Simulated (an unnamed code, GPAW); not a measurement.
**The (100) face of rock-salt HfN (8-atom slab): surface electronic structure**

How far below the vacuum do the levels of the (100) face of rock-salt HfN (8-atom slab) lie, and where along the normal do they sit? Spin–orbit coupling is left out of the bands unless a step names it.

Main program and level: the unnamed code and GPAW 26.7.0; DFT, PBE, plane-wave PAW, default files, scalar-relativistic, in the first sound run; inputs show where later runs differ.

This is a report of a sequence of runs, with most program output left out.

The database entry behind the starting cell differs from later determinations by our own check (about 0.3 % short), so it need not match the best structure at ambient conditions.

**1. Set-up**

The structure is cubic, space group Fm-3m (No. 225). Conventional cell: a = 4.512 Å, b = 4.512 Å, c = 4.512 Å, α = 90.00°, β = 90.00°, γ = 90.00°. Nearest to Hf lie 6 N at 2.26 Å. N has 6 Hf at 2.26 Å nearest. Farther neighbours and most contacts between anions are not listed.

**2. The crystal that the slab is cut from**

The crystal itself, as given and without relaxation, is the reference for what the surface changes.

input.yaml

```yaml
crystal:
  lattice:
    - [0.0, 2.256, 2.256]
    - [2.256, 0.0, 2.256]
    - [2.256, 2.256, 0.0]
  atoms:
    - { symbol: Hf, position: [0.0, 0.0, 0.0] }
    - { symbol: "N", position: [0.5, 0.5, 0.5] }
kpoints:
  mp_grid: { grid: [10, 10, 10] }
scf:
  occupations: { method: fermi_dirac, width: 0.02 }
  n_extra_bands: 4
hamiltonian:
  xc: pbe
  pseudopotentials: { kind: paw }
output:
  forces: true
  stress: true
```

Command:

```bash
> dft run input.yaml --threads 8 --pin off --max-ram 24576MiB --backend cpu --events-out ev --progress --plain --runs-dir out
```

It took 0.36 s on 8 threads of Arm Neoverse V1, shared host; peak memory 0.32 GiB; 1.6 s of CPU time.

This run has no spin polarisation although its electron count is odd.

This step gave:

```yaml
free_energy: -16108.6704 eV
energy_at_zero_smearing: -16108.6698 eV
smearing_term_ts: 0.001128 eV
fermi_energy: 24.03 eV
symmetry_operations: 48
pressure: 6.587 GPa
```

At this lattice the functional leaves a pressure of 6.6 GPa, which widens the bands against the functional's own equilibrium.

**3. Relaxing the atoms**

System of this step: HfN. The cell holds 8 atoms: 4 Hf and 4 N. Its edges and angles: a = 3.190 Å, b = 4.512 Å, c = 19.768 Å, α = 90.0°, β = 90.0°, γ = 135.0°. It derives from HfN. How the cell was made: stoichiometric; both faces alike. Regions: L1, 2 atoms (1 Hf and 1 N); L2, 2 atoms (1 Hf and 1 N); L3, 2 atoms (1 Hf and 1 N); rest, 2 atoms (1 Hf and 1 N). Vacuum lies along c.

Levels and vacuum steps follow bond lengths, so the atoms are relaxed first. 4 atoms are held to stand for the bulk.

input.yaml

```yaml
crystal:
  lattice:
    - [3.1904657967, 0.0, 0.0]
    - [-3.1904657967, 3.1904657967, 0.0]
    - [0.0, 0.0, 19.768]
  atoms:
    - { symbol: Hf, position: [1.0, 1.0, 0.671185755] }
    - { symbol: "N", position: [1.0, 0.5, 0.671185755] }
    - { symbol: Hf, position: [1.0, 0.5, 0.557061918] }
    - { symbol: "N", position: [1.0, 1.0, 0.557061918] }
    - { symbol: Hf, position: [1.0, 1.0, 0.442938082] }
    - { symbol: "N", position: [1.0, 0.5, 0.442938082] }
    - { symbol: Hf, position: [1.0, 0.5, 0.328814245] }
    - { symbol: "N", position: [1.0, 1.0, 0.328814245] }
kpoints:
  mp_grid: { grid: [10, 10, 1] }
scf:
  occupations: { method: fermi_dirac, width: 0.02 }
  n_extra_bands: 8
hamiltonian:
  xc: pbe
  pseudopotentials: { kind: paw }
output:
  forces: true
  write_potential: true
  volumetric_format: []
relax:
  f_tol: 0.03
  max_steps: 45
  constraints: [{ sites: [2, 3, 4, 5] }]
```

It took 9.8 s on 8 threads; peak memory 1 GiB; 75 s of CPU time.

Relaxation path:

```
step  energy less that of the first step (eV)  largest force component (eV/Å)
   1                                   0.0000                          1.2437
   2                                  -0.1934                          0.3259
   3                                  -0.2025                          0.0469
   4                                  -0.2029                          0.0047
```

Forces are held to the 16 operations that the run works with; a distortion that breaks them can't arise in this run.

The atoms that moved most (Å):

```
atom     dx     dy      dz  length
  N2  0.000  0.000   0.102   0.102
  N8  0.000  0.000  -0.102   0.102
 Hf7  0.000  0.000   0.076   0.076
 Hf1  0.000  0.000  -0.076   0.076
```

Final coordinates:

```cif
data_structure
_symmetry_space_group_name_H-M 'P 1'
_symmetry_Int_Tables_number 1
_cell_length_a 3.1905
_cell_length_b 4.5120
_cell_length_c 19.7680
_cell_angle_alpha 90.000
_cell_angle_beta 90.000
_cell_angle_gamma 135.000
_cell_volume 201.22
loop_
_atom_site_label
_atom_site_type_symbol
_atom_site_fract_x
_atom_site_fract_y
_atom_site_fract_z
_atom_site_occupancy
Hf1 Hf 0.00000 0.00000 0.66734 1
N2 N 0.00000 0.50000 0.67637 1
Hf3 Hf 0.00000 0.50000 0.55706 1
N4 N 0.00000 0.00000 0.55706 1
Hf5 Hf 0.00000 0.00000 0.44294 1
N6 N 0.00000 0.50000 0.44294 1
Hf7 Hf 0.00000 0.50000 0.33266 1
N8 N 0.00000 0.00000 0.32363 1
```

Numbers from this step:

```
free energy               : -64432.8414 eV
energy at zero smearing   : -64432.8388 eV
smearing term TS          : 0.005186 eV
Fermi energy              : 9.746 eV
symmetry operations       : 16
work function, upper face : 2.275 eV
work function, lower face : 2.275 eV
```

The relaxation ends 25 meV an atom lower, with a largest force component of 0.0047 eV/Å on the free atoms.

**4. Bands by layer**

The main run: bands along the zone's path, each state's share in the top and middle regions, the DOS and the planar potential.

input.yaml

```yaml
crystal:
  lattice:
    - [3.1904657967, 0.0, 0.0]
    - [-3.1904657967, 3.1904657967, 0.0]
    - [0.0, 0.0, 19.768]
  atoms:
    - { symbol: Hf, position: [1.0, 1.0, 0.6673415127] }
    - { symbol: "N", position: [1.0, 0.5, 0.676365421] }
    - { symbol: Hf, position: [1.0, 0.5, 0.557061918] }
    - { symbol: "N", position: [1.0, 1.0, 0.557061918] }
    - { symbol: Hf, position: [1.0, 1.0, 0.442938082] }
    - { symbol: "N", position: [1.0, 0.5, 0.442938082] }
    - { symbol: Hf, position: [1.0, 0.5, 0.3326584873] }
    - { symbol: "N", position: [1.0, 1.0, 0.323634579] }
kpoints:
  mp_grid: { grid: [12, 12, 1] }
scf:
  occupations: { method: fermi_dirac, width: 0.02 }
  n_extra_bands: 8
hamiltonian:
  xc: pbe
  pseudopotentials: { kind: paw }
output:
  forces: true
  write_potential: true
  volumetric_format: []
  dos:
    projected: true
    de: 0.05
    e_range: [-30, 12]
    method: { smearing: { sigma: 0.12, scheme: gaussian } }
  eigenstates:
    kpoints:
      - [0.5, 0.0, 0.0]
      - [0.45833333, 0.0, 0.0]
      - [0.41666667, 0.0, 0.0]
      - [0.375, 0.0, 0.0]
      - [0.33333333, 0.0, 0.0]
      - [0.29166667, 0.0, 0.0]
      # [... 29 more points ...]
      - [0.05555556, 0.05555556, 0.0]
      - [0.02777778, 0.02777778, 0.0]
    e_range: [-8.0, 6.0]
    unfold:
      supercell_matrix: [[1, 0, 0], [0, 1, 0], [0, 0, 1]]
      layers: { axis: 3, edges: [0.128485, 0.408755, 0.58502, 0.58512, 0.878712] }
```

It took 8 s on 8 threads; peak memory 1.1 GiB; 61 s of CPU time.

Numbers from this step:

| Item | Value |
| --- | --- |
| free energy | -64432.8467 eV |
| energy at zero smearing | -64432.8435 eV |
| smearing term TS | 0.006470 eV |
| Fermi energy | 9.741 eV |
| zero of energy | Fermi level |
| share of occupied states in no projected shell | 0.0026 of the occupied states in the window |
| DOS at the Fermi level | 3.588 states/eV/cell |
| work function, upper face | 2.308 eV |
| work function, lower face | 2.308 eV |

A(k,E), total over k along the path and E. Zero: Fermi level.

Ten even steps from '0' (0.08 eV⁻¹) to '9' (5.78 eV⁻¹), each cell a mean:
```
000444312344113210004543123441
001255212244342221012542123444
001145332453212211222453324531
001334656642001221222346566420
122102445430001132110134454300
422003322220000112110143222100
001002212200000101221221122000
001011222200000000121012222000
010110111100000010100002121000
111100243100000012000002431000
321000296100000001000003950000
631001456200000000000015562000
543224676500000012100136864000
666655788630000255432457886300
565557856974223665667678579732
455347513667656534554475136676
978775201474555588876762014745
655553122267657755566531212676
133332322234665333443423222346
013223211323222422234232113222
002341000033224234421220001332
000220000021332321134300000213
```
Columns: k along the path (Å⁻¹) from 0 to 5.56 (not evenly spaced); rows upwards: E (eV) from -7.7 to 1.64.

A(k,E), top over k along the path and E. Zero: Fermi level.

Ten even steps from '0' (0.03 eV⁻¹) to '9' (2.38 eV⁻¹), each cell a mean:
```
000443212233112210003432123331
001144212233331121011442122333
001134222342112111222342223421
001223544532001210222235445310
122102333320001122100023333200
321002212210000001010022122100
000001111100000000111111111000
000010121100000000111001211000
010100111100000000100001110000
111100143000000011000001420000
321000296000000000000002950000
631001445200000000000005462000
543224633500000012100135344000
666665534530000256432455345300
564556534674223665667774346732
234235211357666533454342124576
334442100143564345543430002446
122331011133333332223310111333
011221111121221222232211111212
001111100112001311123110001110
000110000012223111111100000132
000000000001331100011100000113
```
Columns: k along the path (Å⁻¹) from 0 to 5.56 (not evenly spaced); rows upwards: E (eV) from -7.7 to 1.64.

A(k,E), middle over k along the path and E. Zero: Fermi level.

Values in eV⁻¹, 12 rows by 16 columns, each cell a mean:
```
0.09 0.23 0.96 0.48 0.30 0.72 0.73 0.44 0.33 0.14 0.23 0.98 0.48 0.30 0.72 0.73
0.08 0.32 0.74 0.74 0.68 1.08 0.34 0.36 0.39 0.27 0.47 0.67 0.78 0.68 1.08 0.34
0.50 0.48 0.45 0.96 1.08 0.71 0.08 0.17 0.44 0.46 0.27 0.46 0.96 1.08 0.71 0.08
0.30 0.24 0.42 0.55 0.41 0.43 0.04 0.04 0.23 0.38 0.49 0.51 0.54 0.41 0.43 0.04
0.19 0.22 0.27 0.53 0.42 0.27 0.03 0.03 0.24 0.25 0.22 0.12 0.52 0.42 0.27 0.03
0.44 0.34 0.09 0.51 0.69 0.08 0.03 0.03 0.13 0.29 0.07 0.07 0.49 0.69 0.08 0.03
0.55 0.22 0.19 0.81 1.46 0.12 0.05 0.05 0.10 0.17 0.09 0.11 0.74 1.46 0.12 0.05
0.65 0.56 0.59 2.02 2.53 0.54 0.12 0.13 0.43 0.56 0.42 0.49 2.01 2.53 0.54 0.12
1.85 1.34 1.43 1.56 0.86 1.63 0.46 0.45 0.85 1.24 0.79 1.31 1.51 0.86 1.63 0.46
2.69 1.89 1.72 0.77 0.65 1.80 2.01 1.95 2.18 1.96 2.20 1.85 0.85 0.65 1.80 2.01
0.56 1.14 1.07 0.96 0.84 1.04 1.26 1.28 0.89 1.09 0.98 1.01 0.99 0.84 1.04 1.26
0.11 0.94 1.03 0.15 0.12 0.86 0.47 0.49 1.16 1.09 1.33 1.16 0.17 0.12 0.86 0.47
```
Columns: k along the path (Å⁻¹) from 0 to 5.56 (not evenly spaced); rows upwards: E (eV) from -7.7 to 1.64.

Peaks of A(k,E) at the labelled points: for each region the eleven nearest the zero at most, each over 6 % of that point's highest, and the highest may be left out; weight and spread sum the levels within three half widths or 0.3 eV, so near peaks share levels. Peaks of the spectral function, the first 40 of 87 rows:

```
point  weight on  E (eV)  A (1/eV)  weight near the peak  rms spread of levels (eV)
(½,0)      total   -5.52     7.026                     6                      0.153
(½,0)      total    -4.4     4.299                     4                      0.221
(½,0)      total   -3.98      4.39                     4                      0.221
(½,0)      total   -3.36      4.69                     4                      0.156
(½,0)      total    -3.1     4.508                     4                      0.156
(½,0)      total   -0.62     3.285                     2                          0
(½,0)        top   -5.42     1.048                 0.842                      0.139
(½,0)        top    -4.4     1.757                 1.764                      0.221
(½,0)        top   -3.98     1.904                 1.764                      0.221
(½,0)        top   -3.36     2.002                 1.619                      0.155
(½,0)        top   -0.62     1.057                 0.641                          0
(½,0)     middle   -5.54     5.219                 4.434                      0.152
(½,0)     middle   -4.44      0.83                 0.491                      0.216
(½,0)     middle      -4     0.601                 0.491                      0.216
(½,0)     middle   -3.08     1.157                 0.801                      0.131
(½,0)     middle   -0.62     1.196                 0.732                          0
    Γ      total   -6.44     1.927                     2                      0.249
    Γ      total   -5.96     1.983                     2                      0.249
    Γ      total   -4.56     2.636                     2                      0.189
    Γ      total   -3.74     6.818                     6                      0.197
    Γ      total   -2.74     7.819                     5                      0.058
    Γ      total   -1.58     2.074                     1                          0
    Γ      total   -0.64     2.239                     2                       0.28
    Γ      total    0.06     4.552                     3                      0.082
    Γ      total    0.68     2.178                     3                      0.291
    Γ        top   -6.42     0.339                  0.41                      0.242
    Γ        top   -5.94     0.489                  0.41                      0.242
    Γ        top   -4.58     0.999                 0.895                      0.189
    Γ        top   -4.24     1.031                 1.324                      0.364
    Γ        top    -3.7     0.876                 0.854                      0.258
    Γ        top   -2.74     3.492                 2.294                      0.055
    Γ        top   -1.58     0.777                 0.381                          0
    Γ        top   -0.62     0.584                 0.647                      0.266
    Γ        top    0.02     1.451                 0.979                      0.086
    Γ        top     0.7     0.881                 0.436                          0
    Γ     middle   -6.44     1.303                 1.229                      0.246
    Γ     middle   -5.96     1.047                 1.229                      0.246
    Γ     middle   -3.76     5.193                 4.369                      0.141
    Γ     middle   -2.84     0.956                 0.428                      0.058
    Γ     middle   -1.58     0.525                 0.239                          0
```

The DOS has structure finer than the step of the table below, so its rows give means over 1 eV, whole bins alone (the curve runs from -19.1 to 1.43 eV). Peaks (eV: height): total -12.6: 127; Hf 4f -12.6: 126; N 2p -7.3: 2.39, -6.7: 2.75, -5.5: 6.21, -4.7: 6.77; Hf 5d -5.4: 2.63, -4.7: 2.88, 0.1: 2.97, 0.8: 2.91; Hf 6s -7.3: 0.516, -6.7: 0.481, 0.6: 0.521, 0.9: 0.484.

* holds the states left over by the projection beside any projected weight of its own. DOS against E, zero at the Fermi level; means over each step; values in states/eV/cell:

```
E (eV)   total    Hf 4f     N 2p    Hf 5d    Hf 6s   Hf 6p*     N 2s
   -18  4.5e-4        0        0   9.3e-6   2.1e-4   6.8e-6   2.3e-4
   -17   0.560  0.00397  0.00222   0.0413    0.181   0.0158    0.316
   -16    3.76   0.0745  0.00819    0.734    0.337    0.127     2.48
   -15    3.59    0.142   0.0124    0.616    0.215   0.0895     2.50
   -14  0.0909  0.00822   2.7e-4  0.00556  0.00218  0.00274   0.0716
   -13    49.0     48.7   0.0951   0.0518   0.0326  0.00791    0.116
   -12    6.97     6.90   0.0107   0.0119  0.00542  0.00199   0.0334
   -11       0        0        0        0        0        0        0
   -10       0        0        0        0        0        0        0
    -9  0.0666   2.5e-4   0.0319   0.0243  0.00905   4.5e-4   6.6e-4
    -8    1.37  0.00778    0.696    0.457    0.165   0.0181   0.0248
    -7    3.39   0.0183     1.94    0.930    0.381   0.0677   0.0551
    -6    6.14   0.0237     3.99     1.71    0.207    0.148   0.0647
    -5    7.84   0.0288     5.19     2.27   0.0845    0.190   0.0755
    -4    4.77   0.0232     3.32     1.24   0.0403    0.119   0.0270
    -3   0.780  0.00398    0.431    0.325  0.00269   0.0137  0.00307
    -2   0.825  0.00248    0.208    0.597  0.00467   0.0103  0.00232
    -1    1.56  0.00403    0.311     1.18   0.0304   0.0261  0.00733
     0    3.30  0.00571    0.471     2.41    0.241    0.122   0.0530
```

This run's widths, added to any smearing of the DOS itself: Gaussian 0.35 eV, Lorentzian 0.05 eV. Table of intensity by binding energy, zero at the Fermi level; values in % of the maximum within 13 eV:

```
binding energy (eV)  21.2 eV  40.8 eV   60 eV  1486.7 eV  8047.8 eV
                 -1    0.192    0.160  0.0544    0.00446     0.0188
                  0     14.0     10.5    3.28      0.175       1.53
                  1     13.5     10.2    3.19      0.160       1.31
                  2     12.3     9.50    3.04      0.137       1.09
                  3     8.43     8.03    2.79     0.0586      0.418
                  4     49.5     50.0    17.8      0.224       1.63
                  5     75.0     73.1    25.8      0.380       2.93
                  6     68.3     61.4    21.7      0.363       2.95
                  7     30.7     28.0    9.94      0.203       1.82
                  8     12.9     11.1    3.89      0.113      0.902
                  9    0.450    0.432   0.178     0.0384     0.0642
                 10    0.140    0.192   0.118     0.0679     0.0760
                 11   0.0844    0.231   0.209      0.176      0.182
                 12        -     1.56    1.91       1.97       1.99
                 13        -     35.1    45.0       42.2       42.0
                 14        -    0.625   0.521      0.315      0.353
                 15        -     29.2    16.0      0.811       3.91
                 16        -     22.2    11.8      0.641       3.75
                 17        -     1.94    1.16     0.0798      0.575
                 18        -    0.103  0.0633     0.0190     0.0316
                 19        -   0.0540  0.0340     0.0129     0.0181
```

Maxima picked by a test of local sharpness, so broad peaks and shoulders can be missing; peaks within 0.45 eV of a curve's cut are left out. Valence peaks, by row:

```
photon energy (eV)  binding energy (eV)  height (% of the maximum within 13 eV)  main shell  its share (%)
              21.2                  7.2                                   34.48        N 2p          65.39
              21.2                  6.6                                   38.47        N 2p          70.13
              21.2                  5.5                                   96.28        N 2p          69.78
              21.2                  4.6                                     100        N 2p          70.23
              21.2                  2.7                                   10.42       Hf 5d          54.56
              21.2                    2                                   12.42       Hf 5d          74.08
              21.2                  1.3                                   16.11       Hf 5d          78.48
              21.2                 0.45                                   29.33       Hf 5d          80.32
              40.8                   16                                   22.38        N 2s          69.29
              40.8                   15                                   29.57        N 2s          73.47
              40.8                 12.7                                   78.46       Hf 4f          93.99
              40.8                  7.2                                   31.07        N 2p          73.38
              40.8                  6.6                                   35.52        N 2p          77.53
              40.8                  5.5                                   88.13        N 2p          77.39
              40.8                  4.6                                     100        N 2p          78.96
              40.8                 2.75                                   9.145        N 2p          61.06
              40.8                    2                                   9.625       Hf 5d          63.04
              40.8                  1.3                                   12.17       Hf 5d          68.83
              40.8                 0.45                                   21.93       Hf 5d          72.27
                60                15.95                                   11.88        N 2s          82.61
                60                   15                                    16.2        N 2s          84.48
                60                 12.7                                     100       Hf 4f          97.91
                60                  7.2                                      11        N 2p           76.7
                60                  5.5                                   31.17        N 2p          80.93
                60                  4.6                                   35.47        N 2p          82.33
                60                 0.45                                   6.856       Hf 5d          66.65
              1487                 12.7                                     100       Hf 4f          99.95
              8048                 12.7                                     100       Hf 4f          99.58
```

(Continued in part 2 of 2.)

[Logs are printed without paths, hosts, clocks, repeated set-up lines and the standing remarks that a program may print on its own settings, such as how far it seeks lower states.]

[Hosts, paths, dates, database ids (printed as entryN), source tags and the programs' standing remarks are cut or masked in the printed files.]

[Maps of the electrostatic potential energy from the unnamed code leave out the sawtooth potential of an applied field or a dipole correction, so their vacuum need not be flat; work functions include it.]
